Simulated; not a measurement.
Entries from a set of simulations; values are calculated unless marked as measured.

```json
{"subject": "Effective band structure of NbGa3", "lattice_ang": [[-1.8965, 1.8965, 4.3524], [1.8965, -1.8965, 4.3524], [1.8965, 1.8965, -4.3524]], "atoms": [["Nb", 0.0, 0.0, 0.0], ["Ga", 0.25, 0.75, 0.5], ["Ga", 0.75, 0.25, 0.5], ["Ga", 0.5, 0.5, 0.0]], "method": "DFT, LDA, plane-wave PAW, default files, scalar-relativistic", "program": "unnamed code", "settings": "cutoff 420 eV, 12×12×12 k-mesh, Fermi-Dirac occupations, smearing width 0.05 eV, photon energies (21.2, 100, 1486.7, 9251.7) eV, gaussian fwhm 0.6 eV, lorentzian fwhm at zero 0.05 eV, lorentzian slope 0.03 eV per eV, sample temperature 300 K, light unpolarised, analyser angle 45 deg from the beam (unpolarised) or the polarisation (linear), emission gaussian fwhm 0.8 eV, DOS k mesh 18×18×18, DOS method tetrahedron, spectral half width 0.05 eV, supercell matrix ([2, 0, -1], [0, 2, -1], [-1, -1, 2]), paw", "cost": "1 run, 19 s in all on 4 threads of Intel Xeon Platinum 8259CL at 2.50GHz (Skylake/Cascade Lake), shared host (the runs of this entry)", "notes": "At 1486.7 eV the valence spectrum has its highest listed peaks within 13 eV at 2.2 eV (Nb 4d), 5.9 eV (mixed, Ga 4s leading) and 8.0 eV (mixed, Ga 4s leading), and the deeper Ga 3d line at 15.2 eV is higher still (without the spin–orbit splitting that a measurement shows).", "results": {"least_gap_of_the_main_run_on_its_meshes_and_path": "under 0.05 eV or none", "weight_of_the_stored_levels_near_the_edges_6_ev_each_way_at_most_held_by_levels_of_under_half_a_state": "77 %, in 7.7 levels a point", "strongest_listed_peak_within_13_ev_of_the_zero_at_1486p7_ev": "2.2 eV binding, mostly Nb 4d", "strongest_listed_peak_within_13_ev_of_the_zero_at_21p2_ev": "2.2 eV binding, mostly Nb 4d", "nb_4d_centre_of_the_filled_part": "-2.87 eV (4.6 states an atom)"}}
```

[Logs are printed without paths, hosts, clocks, repeated set-up lines and the standing remarks that a program may print on its own settings, such as how far it seeks lower states.]

[Hosts, paths, dates, database ids (printed as entryN), source tags and the programs' standing remarks are cut or masked in the printed files.]

[Maps of the electrostatic potential energy from the program leave out the sawtooth potential of an applied field or a dipole correction, so their vacuum need not be flat; work functions include it.]
